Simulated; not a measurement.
**V_F (site 2) in CsCaF3 (Pm-3m): charge-transition levels and formation energies**

Charge states of V_F (site 2) in CsCaF3 (Pm-3m), set against the band edges. Model: a cell of 60 host atoms with 1 F taken out.

Program: an electronic-structure code. Level of theory: place-levels on PBEsol runs: charge-transition levels and formation energies with image-charge correction and potential alignment at the atomic sites. Results are calculated unless marked as measured.

This is a report of a sequence of runs, with most program output left out.

### 1. The structure

The cell holds 59 atoms: 12 Cs, 12 Ca and 35 F. Cell: a = 10.048 Å, b = 12.710 Å, c = 8.987 Å, α = 90.0°, β = 90.0°, γ = 108.4°. It derives from CsCaF3 (space group Pm-3m). Nearest the centre at fractional (0.667, 0.417, 0.500): Ca6 at 2.25 Å, Ca21 at 2.25 Å, F9 at 3.18 Å, F24 at 3.18 Å, Cs45 at 3.18 Å, Cs18 at 3.18 Å, F11 at 3.18 Å, F26 at 3.18 Å.

The host's dielectric constants go in as inputs: 2.41 for the electrons alone, 9.75 with the ions, from a response run on this crystal (DFPT, PBEsol) at that run's own cell.

The cell's shortest repeat is 9.0 Å.

### 2. What was run first

A transition level is the Fermi level at which two charge states cost the same, so each charge needs its own total energy, at its own relaxed structure.

Random displacements of about 0.05 Å break the site symmetry at the start, so that the relaxation can reach a distorted minimum if there is one. Forces are taken at one point at (¼, ¼, ¼). The cell holds 1 electron more than the neutral one, with a uniform background that keeps it neutral on the whole.

The sampling was tested on the host first: at the k-points planned (1x1x1 shifted 0.25 0.25 0.25) its energy lies 0.000 eV an atom from the dense-mesh value, under the bound of 0.02 eV set for this test; that bounds the host's error, not the defect's.

One state's input; the others differ in charge, spin, start and seed, and in occupations where the table says so.

Input file qm1.relax/input.yaml:

```yaml
crystal:
  lattice:
    - [8.98746522, 4.49373261, 0.0]
    - [-8.98746522, 8.98746522, 0.0]
    - [0.0, 0.0, 8.98746522]
  atoms:
    - { symbol: Cs, position: [0.0, 0.0, 0.0] }
    - { symbol: Cs, position: [0.33333333, 0.33333333, 0.0] }
[... 1 atom line left out ...]
    - { symbol: Ca, position: [0.0, 0.25, 0.25] }
[... 1 atom line left out ...]
    - { symbol: Ca, position: [0.66666667, 0.41666667, 0.25] }
[... 2 atom lines left out ...]
    - { symbol: F, position: [0.83333333, 0.33333333, 0.25] }
[... 1 atom line left out ...]
    - { symbol: F, position: [0.5, 0.25, 0.25] }
[... 3 atom lines left out ...]
    - { symbol: F, position: [0.66666667, 0.41666667, 0.0] }
[... 1 atom line left out ...]
    - { symbol: Cs, position: [0.33333333, 0.33333333, 0.5] }
    - { symbol: Cs, position: [0.66666667, 0.16666667, 0.5] }
[... 2 atom lines left out ...]
    - { symbol: Ca, position: [0.66666667, 0.41666667, 0.75] }
[... 2 atom lines left out ...]
    - { symbol: F, position: [0.83333333, 0.33333333, 0.75] }
[... 1 atom line left out ...]
    - { symbol: F, position: [0.5, 0.25, 0.75] }
[... 1 atom line left out ...]
    - { symbol: F, position: [0.0, 0.25, 0.5] }
    - { symbol: F, position: [0.33333333, 0.08333333, 0.5] }
[... 7 atom lines left out ...]
    - { symbol: F, position: [0.5, 0.5, 0.25] }
[... 3 atom lines left out ...]
    - { symbol: F, position: [0.83333333, 0.58333333, 0.25] }
[... 3 atom lines left out ...]
    - { symbol: Cs, position: [0.0, 0.5, 0.5] }
[... 1 atom line left out ...]
    - { symbol: Cs, position: [0.66666667, 0.66666667, 0.5] }
[... 4 atom lines left out ...]
    - { symbol: F, position: [0.5, 0.5, 0.75] }
[... 3 atom lines left out ...]
    - { symbol: F, position: [0.83333333, 0.58333333, 0.75] }
    - { symbol: F, position: [0.0, 0.75, 0.5] }
    - { symbol: F, position: [0.33333333, 0.58333333, 0.5] }
    - { symbol: F, position: [0.66666667, 0.91666667, 0.5] }
  host:
    repeats: [1, 2, 2]
    atoms:
      - { symbol: Cs, position: [0.0, 0.0, 0.0] }
      - { symbol: Cs, position: [0.33333333, 0.66666667, 0.0] }
      # ... 13 more atoms of the perfect host
total_charge: -1
basis:
  ecutwfc: 420
  xc_grid: 2
hamiltonian:
  xc: pbesol
kpoints:
  mp_grid: { grid: [1, 1, 1], shift: [0.25, 0.25, 0.25] }
scf:
  occupations: { method: fixed }
  max_iter: 80
output:
  forces: true
  charged_corrections:
    epsilon: 2.41
    static_epsilon: 9.75
    defect_position: [0.666667, 0.416667, 0.5]
relax:
  f_tol: 0.02
  max_steps: 80
  random_displacement: { amplitude: 0.05, seed: 1585 }
checkpoint:
  write: "../qm1.relax.run"
  compress: false
  write_wavefunctions: true
  write_every: 100000
```

Command:

```bash
$ dft run input.yaml --threads 4 --pin off --max-ram 7536MiB --backend cpu --events-out ev --progress --plain --runs-dir out
```

Defect states can disperse in a cell of this size, so the energy is taken again at a 2×2×2 shifted mesh, on the relaxed structure.

The run of this state that the levels use, under PBEsol:

Input file qm1.point/input.yaml:

```yaml
crystal:
  checkpoint: "../qm1.relax.run"
  host: checkpoint
total_charge: -1
basis:
  ecutwfc: 420
  xc_grid: 2
hamiltonian:
  xc: pbesol
kpoints:
  mp_grid: { grid: [2, 2, 2], shift: [0.5, 0.5, 0.5] }
scf:
  occupations: { method: fermi_dirac, width: 0.01 }
  max_iter: 80
output:
  forces: true
  eigenvalues: true
  charged_corrections:
    epsilon: 2.41
    static_epsilon: 9.75
    defect_position: [0.666667, 0.416667, 0.5]
  eigenstates: { localisation: true }
  populations: true
  band_densities: [{ bands: [v1, v1] }, { bands: [c1, c1] }]
  write_density: true
  write_potential: true
  volumetric_format: npy
  elf: true
checkpoint:
  read: "../qm1.relax.run"
  write: "../qm1.point.run"
  compress: false
  write_wavefunctions: false
  write_every: 100000
```

Relaxations under PBEsol at one point at (¼, ¼, ¼); times on 4 threads of Arm Neoverse V2, shared host:

| charge | moment (μB) | occupations | outcome | steps | largest displacement against the far atoms (Å) | time |
| --- | --- | --- | --- | --- | --- | --- |
| −1 | 0 | fixed | converged | 5 | 0.13 | 67 s |
| 0 | 1 | fixed | converged | 4 | 0.05 | 1.9 min |
| +1 | 0 | fixed | converged | 5 | 0.19 | 65 s |

Single points under PBEsol at a 2×2×2 shifted mesh; times on 4 threads of Arm Neoverse V2, shared host:

| charge | moment (μB) | occupations | outcome | time |
| --- | --- | --- | --- | --- |
| −1 | 0 | fermi-dirac | converged | 94 s |
| 0 | 1 | fermi-dirac | converged | 3 min |
| +1 | 0 | fermi-dirac | converged | 79 s |

Distances (Å) from the ideal centre to the nearest atoms after relaxation with PBEsol:

| charge | moment (μB) | 1. | 2. | 3. | 4. | 5. | 6. |
| --- | --- | --- | --- | --- | --- | --- | --- |
| −1 | 0 | Ca 2.18 | Ca 2.19 | Cs 3.21 | Cs 3.21 | Cs 3.22 | Cs 3.22 |
| 0 | 1 | Ca 2.26 | Ca 2.27 | F 3.18 | F 3.18 | F 3.18 | F 3.19 |
| +1 | 0 | Ca 2.36 | Ca 2.37 | F 3.00 | F 3.00 | F 3.01 | F 3.02 |

### 3. Placing the levels, PBEsol

A charged cell interacts with its images and the background, and its potential has another zero than the host's. place-levels removes the first by a point-charge model, screened by the static dielectric constant since the ions have relaxed around the charge, and the second by comparing potentials at atoms far from the defect.

The host is a run of the defect-free crystal in the same cutoffs, grids and k-points, so that basis and sampling errors cancel in part in the differences. Its band edges come from a run of the primitive cell that searches the zone for them. The host is run in a cell of 15 atoms on a matching mesh. Chemical potentials are energies per atom of F (F2 molecule), run with the same functional and cutoff.

Input file levels.point.yaml:

```yaml
host:
  run: host.point.run
  levels_from: { run: edges.point.run }
states: [qm1.point.run, q0_M1.point.run, qp1.point.run]
geometry_from:
  qm1.point.run: qm1.relax.run
  q0_M1.point.run: q0_M1.relax.run
  qp1.point.run: qp1.relax.run
chemical_potentials:
  F:
    energy: -797.642924
    dataset: <sha256 of the dataset>
epsilon: 2.41
static_epsilon: 9.75
vertical:
  - { from: qm1.point.run, to: qm1.point_neutral.run }
  - { from: qp1.point.run, to: qp1.point_neutral.run }
```

Command:

```bash
$ dft place-levels levels.point.yaml -- --threads 4 --pin off --max-ram 7536MiB
```

Run time: 0.27 s. Hardware: 4 threads of Arm Neoverse V2, shared host.

Under PBEsol the gap is 7.10 eV, (+1/0) 5.48, (0/−1) 6.86 eV.

Levels between the charges placed, in eV above the valence top:

|  | gap (eV) | (+1/0) | (0/−1) |
| --- | --- | --- | --- |
| PBEsol | 7.10 | 5.48 | 6.86 |

Corrections by state:

| charge | moment (μB) | image terms and alignment (eV) | band filling (eV) | ε used | over the lowest of its charge, as the program ranks them, band filling apart (eV) |
| --- | --- | --- | --- | --- | --- |
| +1 | 0.0 | 0.091 | - | 9.75 | 0.000 |
| 0 | 1.0 | 0.000 | - | - | 0.000 |
| −1 | 0.0 | 0.257 | - | 9.75 | 0.000 |

The charged structures listed were also run neutral, and place-levels reads from each pair, by the potential or the spins, how wide the charge is by which they differ; that can be the carrier of either run.

| charge | rms radius (Å) | spread where it is widest against the cell (Å) | wide from (Å) | reading |
| --- | --- | --- | --- | --- |
| +1 | 1.6 | 0.87 | 1.56 | narrow |
| −1 | 2.2 | 1.34 | 1.65 | narrow |

The neutral runs of these pairs need not share the spin of the lowest neutral state, and very wide values only mean spread over the cell.

From the program's caveats on the states, each cut to its opening words:

- charge +1: its displacements don't fall off away from the defect: farther atoms stand 0.073 Å off the host's places
- charge 0 (1 μB): flagged: stability check not made
- charge −1: its displacements don't fall off away from the defect: farther atoms stand 0.049 Å off the host's places

Chemical potentials of the elements' reference phases, run alike. Formation energy by charge state (elemental references; gap 7.10 eV):

| charge | at valence top (eV) | at conduction bottom (eV) | correction included (eV) |
| --- | --- | --- | --- |
| +1 | 1.00 | 8.10 | 0.09 |
| 0 | 6.48 | 6.48 | 0.00 |
| −1 | 13.33 | 6.24 | 0.26 |

(Fermi level (eV), lowest formation energy (eV)): (0.00, 1.00), (0.64, 1.64), (1.29, 2.29), (1.93, 2.93), (2.58, 3.58), (3.22, 4.22), (3.87, 4.87), (4.52, 5.52), (5.16, 6.16), (5.81, 6.48), (6.45, 6.48), (7.10, 6.24)

### 4. The same at the relaxations' own k-points

The relaxations' own energies give the levels at their sampling, for comparison.

Input file levels.relax_mesh.yaml:

```yaml
host:
  run: host.relax.run
  levels_from: { run: edges.relax.run }
states: [qm1.relax.run, q0_M1.relax.run, qp1.relax.run]
chemical_potentials:
  F:
    energy: -797.642924
    dataset: <sha256 of the dataset>
```

Command:

```bash
$ dft place-levels levels.relax_mesh.yaml -- --threads 4 --pin off --max-ram 7536MiB
```

Wall time 0.11 s (4 threads).

Levels between neighbouring charges, in eV above the valence top:

|  | gap (eV) | (+1/0) | (0/−1) |
| --- | --- | --- | --- |
| one point at (¼, ¼, ¼) | 7.10 | 5.48 | 6.89 |
| a 2×2×2 shifted mesh | 7.10 | 5.48 | 6.86 |

Going from one point at (¼, ¼, ¼) to a 2×2×2 shifted mesh moves the levels that carry no band-filling term by up to 0.03 eV and formation energies against the elements by up to 0.03 eV.

### 5. place-levels, r2SCAN

r2SCAN on the same structure is run to see how far the result rests on the functional, though not on the errors that semilocal functionals share; the sampling changes too, to one point at (¼, ¼, ¼), so differences hold both changes.

Input file qm1.r2scan/input.yaml:

```yaml
crystal:
  checkpoint: "../qm1.relax.run"
  host: checkpoint
total_charge: -1
basis:
  ecutwfc: 500
  xc_grid: 2
hamiltonian:
  xc: r2scan
kpoints:
  mp_grid: { grid: [1, 1, 1], shift: [0.25, 0.25, 0.25] }
scf:
  occupations: { method: fermi_dirac, width: 0.01 }
  max_iter: 80
output:
  forces: true
  eigenvalues: true
  charged_corrections:
    epsilon: 2.41
    static_epsilon: 9.75
    defect_position: [0.666667, 0.416667, 0.5]
checkpoint:
  write: "../qm1.r2scan.run"
  compress: false
  write_wavefunctions: false
  write_every: 100000
```

It took 36 s on 4 threads; peak memory 2.6 GiB; 2.3 min of CPU time.

Input file levels.r2scan.yaml:

```yaml
host:
  run: host.r2scan.run
  levels_from: { run: edges.r2scan.run }
states: [qm1.r2scan.run, q0_M1.r2scan.run, qp1.r2scan.run]
geometry_from:
  qm1.r2scan.run: qm1.relax.run
  q0_M1.r2scan.run: q0_M1.relax.run
  qp1.r2scan.run: qp1.relax.run
chemical_potentials:
  F:
    energy: -806.855705
    dataset: <sha256 of the dataset>
```

Command:

```bash
$ dft place-levels levels.r2scan.yaml -- --threads 4 --pin off --max-ram 7536MiB
```

Run time: 0.16 s. Hardware: 4 threads.

Under r2SCAN the gap is 8.16 eV, (+1/0) 5.87, (0/−1) 7.68 eV.

### 6. Another choice

In this try the input is made faulty on purpose, to show what that does.

Another version of the file is tried.

levels.try0.yaml is levels.point.yaml with these lines changed:

```diff
+defect_position:
+  qm1.point.run: [0.7867, 0.5367, 0.62]
+  qp1.point.run: [0.1667, 0.9167, 0.0]
```

Command:

```bash
$ dft place-levels levels.try0.yaml -- --threads 4 --pin off --max-ram 7536MiB
```

It took 0.26 s on 4 threads of Arm Neoverse V2, shared host.

The change: the charge placed away from the defect.

No levels were formed: the file was rejected.

### 7. A changed set-up

levels.try1.yaml is levels.point.yaml with these lines changed:

```diff
-  run: host.point.run
+  run: qm1.point.run
```

Command:

```bash
$ dft place-levels levels.try1.yaml -- --threads 4 --pin off --max-ram 7536MiB
```

Run time: 0.05 s. Hardware: 4 threads of Arm Neoverse V2, shared host.

The change: a defect cell named as host.

The command refused this file.

### 8. Cost and result

Levels between neighbouring charges, in eV above each run's own valence top:

|  | gap (eV) | (+1/0) | (0/−1) | CPU time a state at this stage (restarts are quicker than cold starts) |
| --- | --- | --- | --- | --- |
| PBEsol, 2×2×2 shifted mesh | 7.10 | 5.48 | 6.86 | 7.3 min |
| r2SCAN on PBEsol structures, (¼, ¼, ¼) | 8.16 | 5.87 | 7.68 | 4 min |

### 9. Outcome

```
gap of the host                                                             : 7.10 eV (PBEsol)
level (plus 1/0)                                                            : 5.48 eV above the valence top
level (0/minus 1)                                                           : 6.86 eV above the valence top
lowest of the charges placed, just above the valence top (0.02 eV)          : +1
lowest of the charges placed, just below the conduction bottom (0.02 eV)    : −1
lowest formation energy at mid-gap of the charges run, elemental references : 4.55 eV
```

What this shows: Of the charges placed (−1, 0 and +1), the lowest changes at 5.48 eV (+1/0) and 6.86 eV (0/−1) above the valence top, in a gap of 7.10 eV. (0/−1) lies nearer to a band edge than the share of the finite-size correction in it (0.26 eV), and that correction holds for a localised charge alone. Charges above +1 and below −1 were not placed, so these runs say nothing of levels that involve them. States placed: +1 at 0 μB; 0 at 1 μB; −1 at 0 μB. Other spin states or structures, where not listed, weren't placed. Going from one point at (¼, ¼, ¼) to a 2×2×2 shifted mesh moves the levels that carry no band-filling term by up to 0.03 eV and formation energies against the elements by up to 0.03 eV. Limits: the images are only 9.0 Å apart; PBEsol makes the gap too small and tends to spread out bound carriers; where a gas molecule sets a chemical potential or the host's formation energy, its binding is uncorrected; spin–orbit coupling, which can matter with heavy atoms, is left out.

[Logs are printed without paths, hosts, clocks, repeated set-up lines and the standing remarks that a program may print on its own settings, such as how far it seeks lower states.]

[Hosts, paths, dates, database ids (printed as entryN), source tags and the programs' standing remarks are cut or masked in the printed files.]

[Where a table of states has a column of steps, it counts the stored structures, which are thinned; the runs took as many ionic steps or more.]

[A defect's name tells the site on which it was built; relaxed atoms can leave that site.]

[For some hosts the program warned that the k-mesh of the response run may be too coarse for force constants and the static dielectric constant; such warnings are not shown here.]
